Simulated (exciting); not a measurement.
## Cl L₂,₃-edge absorption of PbClF (Matlockite), all-electron BSE

How far do the exchange and direct terms reshape the Cl L₂,₃ edge of PbClF (Matlockite)?

Method: X-ray absorption, core-level Bethe-Salpeter equation, exchange and statically screened direct term, Tamm-Dancoff, all-electron LAPW+lo LDA, in exciting sodium.

### 1. Starting point

Symmetry: P4/nmm, No. 129, tetragonal system. The conventional cell has a = 4.106 Å, b = 4.106 Å, c = 7.230 Å, α = 90.00°, β = 90.00°, γ = 90.00°. Nearest to Pb lie 4 F at 2.51 Å and 5 Cl at 3.10 to 3.25 Å. Cl has 5 Pb at 3.10 to 3.25 Å nearest. F has 4 Pb at 2.51 Å nearest. Farther neighbours and most contacts between anions are not listed.

Structure file:

```
Pb Cl F
1.0
     4.10600    0.00000    0.00000
     0.00000    4.10600    0.00000
     0.00000    0.00000    7.23000
Pb Cl F
2 2 2
Cartesian
  2.0530 0.0000 5.7840
  0.0000 2.0530 1.4460
  2.0530 0.0000 2.5305
  0.0000 2.0530 4.6995
  2.0530 2.0530 0.0000
  0.0000 0.0000 0.0000
```

Differences between curves are given as r.m.s. difference over r.m.s. height.

### 2. Ground state

The species files are the program's own, with muffin-tin radii set in the input.

File input.xml:

```
<input>
  <title>PbClF</title>
  <structure speciespath="." autormt="false" epslat="1.0e-5">
    <crystal>
      <basevect>7.7592154663 0.0000000000 0.0000000000</basevect>
      <basevect>0.0000000000 7.7592154663 0.0000000000</basevect>
      <basevect>0.0000000000 0.0000000000 13.6627198785</basevect>
    </crystal>
    <species speciesfile="Pb.xml" rmt="2.300">
      <atom coord="0.5000000000 0.0000000000 0.8000000000"/>
      <atom coord="0.0000000000 0.5000000000 0.2000000000"/>
    </species>
    <species speciesfile="Cl.xml" rmt="2.300">
      <atom coord="0.5000000000 0.0000000000 0.3500000000"/>
      <atom coord="0.0000000000 0.5000000000 0.6500000000"/>
    </species>
    <species speciesfile="F.xml" rmt="2.300">
      <atom coord="0.5000000000 0.5000000000 0.0000000000"/>
      <atom coord="0.0000000000 0.0000000000 0.0000000000"/>
    </species>
  </structure>
  <groundstate do="fromscratch" xctype="LDA_PW" ngridk="4 4 2" rgkmax="7" gmaxvr="14" nempty="8" swidth="0.001" maxscl="100" epsengy="1e-5"/>
</input>
```

The run is started by

```sh
OMP_NUM_THREADS=1 mpirun -n 4 exciting
```

Numbers of over 12 decimals in the logs are rounded to 6 here.

The log of the run:

```text
EXCITING SODIUM started
********************************************************************************
* Ground-state run starting from atomic densities                              *
********************************************************************************
+ Starting initialization                                                      +
[... lattice and species ...]
 Spin treatment                             :    spin-unpolarised
 Number of Bravais lattice symmetries       :      16
[...]
valence-band maximum at    7      0.0000  0.0000  0.5000
     conduction-band minimum at    7      0.0000  0.0000  0.5000
+ Self-consistent loop stopped                                                 +
 STATE.OUT is written
********************************************************************************
* Groundstate module stopped                                                   *
********************************************************************************
 Total time spent (seconds)                 :        63.72
| EXCITING SODIUM stopped                                                      =
[key lines of the parts left out:]
Total energy                               :    -42954.10133627
Fermi energy                               :         0.11920164
```

Run time: 66 s. Hardware: 4 MPI ranks of Intel Xeon at 2.70GHz, shared host.

The mesh shows a gap of 3.09 eV. Core levels (Dirac, from the valence top):

| atom | level | energy (eV) |
| --- | --- | --- |
| Cl | 1s1/2 | -2733.1 |
| Cl | 2s1/2 | -243.1 |
| Cl | 2p1/2 | -184.2 |
| Cl | 2p3/2 | -182.5 |

### 3. A richer basis for the empty states

Each species file gets more local orbitals, built from u and its energy derivative at 0.15 Ha and u at 0.9 Ha.

input.xml is that of step 2.

File SPECIES.xml, added lines:

```
<lo l="L">  <!-- L = 0, 1, 2, and 3 from Cs on -->
  <wf matchingOrder="0" trialEnergy="0.1500" searchE="false"/>
  <wf matchingOrder="1" trialEnergy="0.1500" searchE="false"/>
  <wf matchingOrder="0" trialEnergy="0.9000" searchE="false"/>
</lo>
```

The run is started by

```sh
OMP_NUM_THREADS=1 mpirun -n 4 exciting
```

The log of the run:

```text
EXCITING SODIUM started
********************************************************************************
* Ground-state run starting from atomic densities                              *
********************************************************************************
+ Starting initialization                                                      +
[... lattice and species ...]
 Spin treatment                             :    spin-unpolarised
 Number of Bravais lattice symmetries       :      16
[...]
valence-band maximum at    7      0.0000  0.0000  0.5000
     conduction-band minimum at    7      0.0000  0.0000  0.5000
+ Self-consistent loop stopped                                                 +
 STATE.OUT is written
********************************************************************************
* Groundstate module stopped                                                   *
********************************************************************************
 Total time spent (seconds)                 :        81.16
| EXCITING SODIUM stopped                                                      =
[key lines of the parts left out:]
Total energy                               :    -42954.10371887
Fermi energy                               :         0.11974036
```

The job ended after 82 s (4 MPI ranks).

Against the first ground state the total energy moves by -11 meV an atom and the gap by -0.01 eV.

### 4. Screening, kernels and BSE for Cl atom 3

The absorber has 4 Pb at 3.10 Å, 1 Pb at 3.25 Å and 4 F at 3.26 Å (9-fold, site symmetry 4mm).

Edit input.xml of step 3 so:

```diff
@@ -21,3 +21,19 @@
   </structure>
-  <groundstate do="fromscratch" xctype="LDA_PW" ngridk="4 4 2" rgkmax="7" gmaxvr="14" nempty="8" swidth="0.001" maxscl="100" epsengy="1e-5"/>
+  <groundstate do="skip" xctype="LDA_PW" ngridk="4 4 2" rgkmax="7" gmaxvr="14" nempty="8" swidth="0.001" maxscl="100" epsengy="1e-5"/>
+  <xs xstype="BSE" ngridk="3 3 2" ngridq="3 3 2" vkloff="0.097 0.273 0.493" rgkmax="7" nempty="45" gqmax="3" lmaxapwwf="5" lmaxemat="3" broad="0.01654" tevout="true">
+    <energywindow intv="6.375 8.054" points="456"/>
+    <screening screentype="full" nempty="74"/>
+    <BSE xas="true" xasspecies="2" xasatom="1" xasedge="L23" bsetype="singlet" nstlxas="1 41"/>
+    <qpointset>
+      <qpoint>0 0 0</qpoint>
+    </qpointset>
+    <plan>
+      <doonly task="xsgeneigvec"/>
+      <doonly task="writepmatxs"/>
+      <doonly task="scrgeneigvec"/>
+      <doonly task="scrwritepmat"/>
+      <doonly task="screen"/>
+      <doonly task="scrcoulint"/>
+    </plan>
+  </xs>
 </input>
```

File input.xml for the exchange start (cutoff and plan only):

```
  gqmax="2.5"
  <plan>
    <doonly task="exccoulint"/>
  </plan>
```

File input.xml for the last start (plan only):

```
  <plan>
    <doonly task="bse"/>
  </plan>
```

The run is started by

```sh
OMP_NUM_THREADS=1 mpirun -n 4 exciting
OMP_NUM_THREADS=1 mpirun -n 4 exciting
OMP_NUM_THREADS=4 exciting
```

The log of the run:

```text
| EXCITING SODIUM started for task xsgeneigvec ( 301)                          =
One-shot GS runs for BSE calculations
One-shot GS runs for k+qmt/2 grids
Info(xsgeneigvec): Generating eigenvectors for Q-point      1
Info(xsgeneigvec): Generation of eigenvectors finished
| EXCITING SODIUM started for task writepmatxs ( 320)                          =
Info(writepmatxs): Momentum matrix elements finished
| EXCITING SODIUM started for task scrgeneigvec ( 401)                         =
One-shot GS runs for BSE calculations
One-shot GS runs for k+qmt/2 grids
[...]
Info(setup_bse_block): Setting up RR part of hamiltonian
Info(setup_bse_block): Singlet spin state
Info(bse): Diagonalizing RR Hamiltonian (TDA)
Info(bse): Invoking Lapack routine ZHEEVR
      4428 eigen solutions found in the interval:
         i1=       1 i2=    4428
Info(bse): Writing excition energies and oscillator strengths to text file.
Info(makespectrum_dist): Making spectrum using formula for coupling with time reversed AR basis.
Info(makespectrum_dist): Using formalism for vanishing momentum transfer.
Info(writederived): Writing quantities derived from the macroscopic dielectric function.
Info(bselauncher): Spectrum finished for iqmt=  1
Info(bselauncher): All done for BSE type singlet
```

It took 31 min on 4 MPI ranks.

Wall time by task: xsgeneigvec 13 s, writepmatxs 14 s, scrgeneigvec 7.2 s, scrwritepmat 14 s, screen 2.4 min, scrcoulint 3.1 min, exccoulint 23 min, bse 1.8 min.

The Cl L₂,₃ spectrum of Cl atom 3 (energy from the Kohn–Sham onset, core level to the lowest empty state found on the meshes used, 185.46 eV; the ground-state mesh sets it, and the shifted mesh has its lowest transition 0.59 eV above it; Im ε scaled to the maximum of the singlet run; cut below the end of the band set):

```
E (eV)  isotropic  ε ⊥ c  ε ∥ c
  -2.5       0.02   0.02   0.02
  -2.0       0.02   0.02   0.03
  -1.5       0.03   0.03   0.03
  -1.0       0.05   0.04   0.06
  -0.5       0.10   0.09   0.12
   0.0       0.16   0.15   0.18
   0.5       0.15   0.15   0.15
   1.0       0.15   0.15   0.15
   1.5       0.19   0.19   0.18
   2.0       0.17   0.18   0.16
   2.5       0.15   0.16   0.13
   3.0       0.15   0.16   0.12
   3.5       0.17   0.18   0.13
   4.0       0.21   0.23   0.18
   4.5       0.30   0.29   0.31
   5.0       0.53   0.49   0.60
   5.5       0.55   0.52   0.60
   6.0       0.59   0.57   0.62
   6.5       0.73   0.71   0.75
   7.0       0.87   0.87   0.88
   7.5       0.79   0.81   0.73
   8.0       0.81   0.85   0.72
   8.5       0.94   0.97   0.88
   9.0       0.93   0.96   0.87
   9.5       0.85   0.85   0.83
  10.0       0.87   0.89   0.83
  10.5       0.87   0.86   0.89
  11.0       0.87   0.84   0.93
  11.5       0.89   0.83   1.00
  12.0       0.90   0.85   0.98
  12.5       0.88   0.85   0.93
  13.0       0.89   0.89   0.89
  13.5       0.99   1.00   0.97
  14.0       0.92   0.92   0.94
  14.5       0.79   0.78   0.80
  15.0       0.79   0.78   0.80
  15.5       0.77   0.76   0.80
  16.0       0.68   0.66   0.72
  16.5       0.64   0.62   0.67
  17.0       0.64   0.63   0.67
  17.5       0.63   0.61   0.67
  18.0       0.64   0.61   0.70
```

Maxima (height): 5.2 eV (0.56), 7.0 eV (0.88), 8.8 eV (0.95), 10.9 eV (0.88), 11.8 eV (0.90), 13.7 eV (1.00) and 15.2 eV (0.80); 2 lower ones aren't listed.

The Hamiltonian has 4428 rows. The lowest groups of eigenvalues and the brightest ones, on the scale above (the program counts from the shifted mesh's onset, 0.59 eV higher). Core spinors bring spin-forbidden partners, so dark means forbidden by spin or by symmetry, and the shifted mesh splits states that symmetry would keep together:

```
energy (eV)  states within 10 meV  relative strength
     -0.166                     4               0.45
     -0.059                     4               0.15
      0.005                     4              0.030
      0.230                     4              0.094
      0.270                     4              0.044
      0.317                     4              0.046
      5.172                     3               1.00
      6.494                     6               0.58
      7.018                     6               0.63
      7.222                     4               0.59
      8.309                     4               0.82
      8.916                     6               0.51
      8.987                     8               0.56
```

### 5. Independent particles

Edit input.xml of step 4 so:

```diff
@@ -25,3 +25,3 @@
     <screening screentype="full" nempty="74"/>
-    <BSE xas="true" xasspecies="2" xasatom="1" xasedge="L23" bsetype="singlet" nstlxas="1 41"/>
+    <BSE xas="true" xasspecies="2" xasatom="1" xasedge="L23" bsetype="IP" nstlxas="1 41"/>
     <qpointset>
@@ -30,8 +30,3 @@
     <plan>
-      <doonly task="xsgeneigvec"/>
-      <doonly task="writepmatxs"/>
-      <doonly task="scrgeneigvec"/>
-      <doonly task="scrwritepmat"/>
-      <doonly task="screen"/>
-      <doonly task="scrcoulint"/>
+      <doonly task="bse"/>
     </plan>
```

The run is started by

```sh
OMP_NUM_THREADS=4 exciting
```

The log of the run:

```text
| EXCITING SODIUM started for task bse ( 445)                                  =
Info(bselauncher): Init time:    1.854684
Info(bselauncher): Setting up and diagonalizing BSE Hamiltonian.
Info(bselauncher): Using momentum transfer vectors from list :   1 to  1
Info(bselauncher): Distributing qmt-points over   1 processes.
Info(bselauncher): BSE type: IP
Info(bselauncher): Momentum transfer list index: iqmt=  1
Info(bselauncher): Momentum transfer: vqmtl=   0.000   0.000   0.000
Info(bse): Inspecting occupations...
Info(setranges_modxs): Number of non-reduced k-points:       18
[...]
highest unoccupied state:  69
  Opening gap with a scissor of:      0.000/H      0.000/eV
Info(select_transitions): Number of participating transitions:    4428
Info(bse): Selecting transitions...
Info(bse):bsegap (eV):   186.052307
Info(bse): IP requested, nothing much to do
Info(bse): Writing excition energies and oscillator strengths to text file.
Info(makespectrum_dist): Making spectrum using formula for coupling with time reversed AR basis.
Info(makespectrum_dist): Using formalism for vanishing momentum transfer.
Info(writederived): Writing quantities derived from the macroscopic dielectric function.
Info(bselauncher): Spectrum finished for iqmt=  1
Info(bselauncher): All done for BSE type IP
```

Run time: 3 s. Hardware: 4 threads.

Maxima (height): 8.2 eV (0.49), 10.1 eV (0.65), 12.9 eV (0.85), 14.8 eV (1.06) and 16.5 eV (1.01). Against the singlet run the r.m.s. difference is 42 %. Moving the earlier curve by +3.2 eV leaves 16 %. The highest maximum lies at 14.8 eV (1.06), against 13.7 eV (1.00).

### 6. Exchange alone

Edit input.xml of step 5 so:

```diff
@@ -25,3 +25,3 @@
     <screening screentype="full" nempty="74"/>
-    <BSE xas="true" xasspecies="2" xasatom="1" xasedge="L23" bsetype="IP" nstlxas="1 41"/>
+    <BSE xas="true" xasspecies="2" xasatom="1" xasedge="L23" bsetype="RPA" nstlxas="1 41"/>
     <qpointset>
```

The run is started by

```sh
OMP_NUM_THREADS=4 exciting
```

The log of the run:

```text
| EXCITING SODIUM started for task bse ( 445)                                  =
Info(bselauncher): Init time:    1.648279
Info(bselauncher): Setting up and diagonalizing BSE Hamiltonian.
Info(bselauncher): Using momentum transfer vectors from list :   1 to  1
Info(bselauncher): Distributing qmt-points over   1 processes.
Info(bselauncher): BSE type: RPA
Info(bselauncher): Momentum transfer list index: iqmt=  1
Info(bselauncher): Momentum transfer: vqmtl=   0.000   0.000   0.000
Info(bse): Inspecting occupations...
Info(setranges_modxs): Number of non-reduced k-points:       18
[...]
Info(setup_bse_block): Setting up RR part of hamiltonian
Info(setup_bse_block): Using RPA approximation
Info(bse): Diagonalizing RR Hamiltonian (TDA)
Info(bse): Invoking Lapack routine ZHEEVR
      4428 eigen solutions found in the interval:
         i1=       1 i2=    4428
Info(bse): Writing excition energies and oscillator strengths to text file.
Info(makespectrum_dist): Making spectrum using formula for coupling with time reversed AR basis.
Info(makespectrum_dist): Using formalism for vanishing momentum transfer.
Info(writederived): Writing quantities derived from the macroscopic dielectric function.
Info(bselauncher): Spectrum finished for iqmt=  1
Info(bselauncher): All done for BSE type RPA
```

Run time: 1.9 min. Hardware: 4 threads.

Maxima (height): 8.2 eV (0.46), 10.1 eV (0.61), 13.0 eV (0.81), 14.9 eV (1.04) and 16.6 eV (1.01). Against the independent-particle run the r.m.s. difference is 4 %.

[end of part 1 of 2]

[Banner, clock and machine lines of the logs are left out without a mark of their own.]

[Logs are printed without paths, hosts, clocks, repeated set-up lines and the standing remarks that a program may print on its own settings, such as how far it seeks lower states.]

[Hosts, paths, dates, database ids (printed as entryN), source tags and the programs' standing remarks are cut or masked in the printed files.]
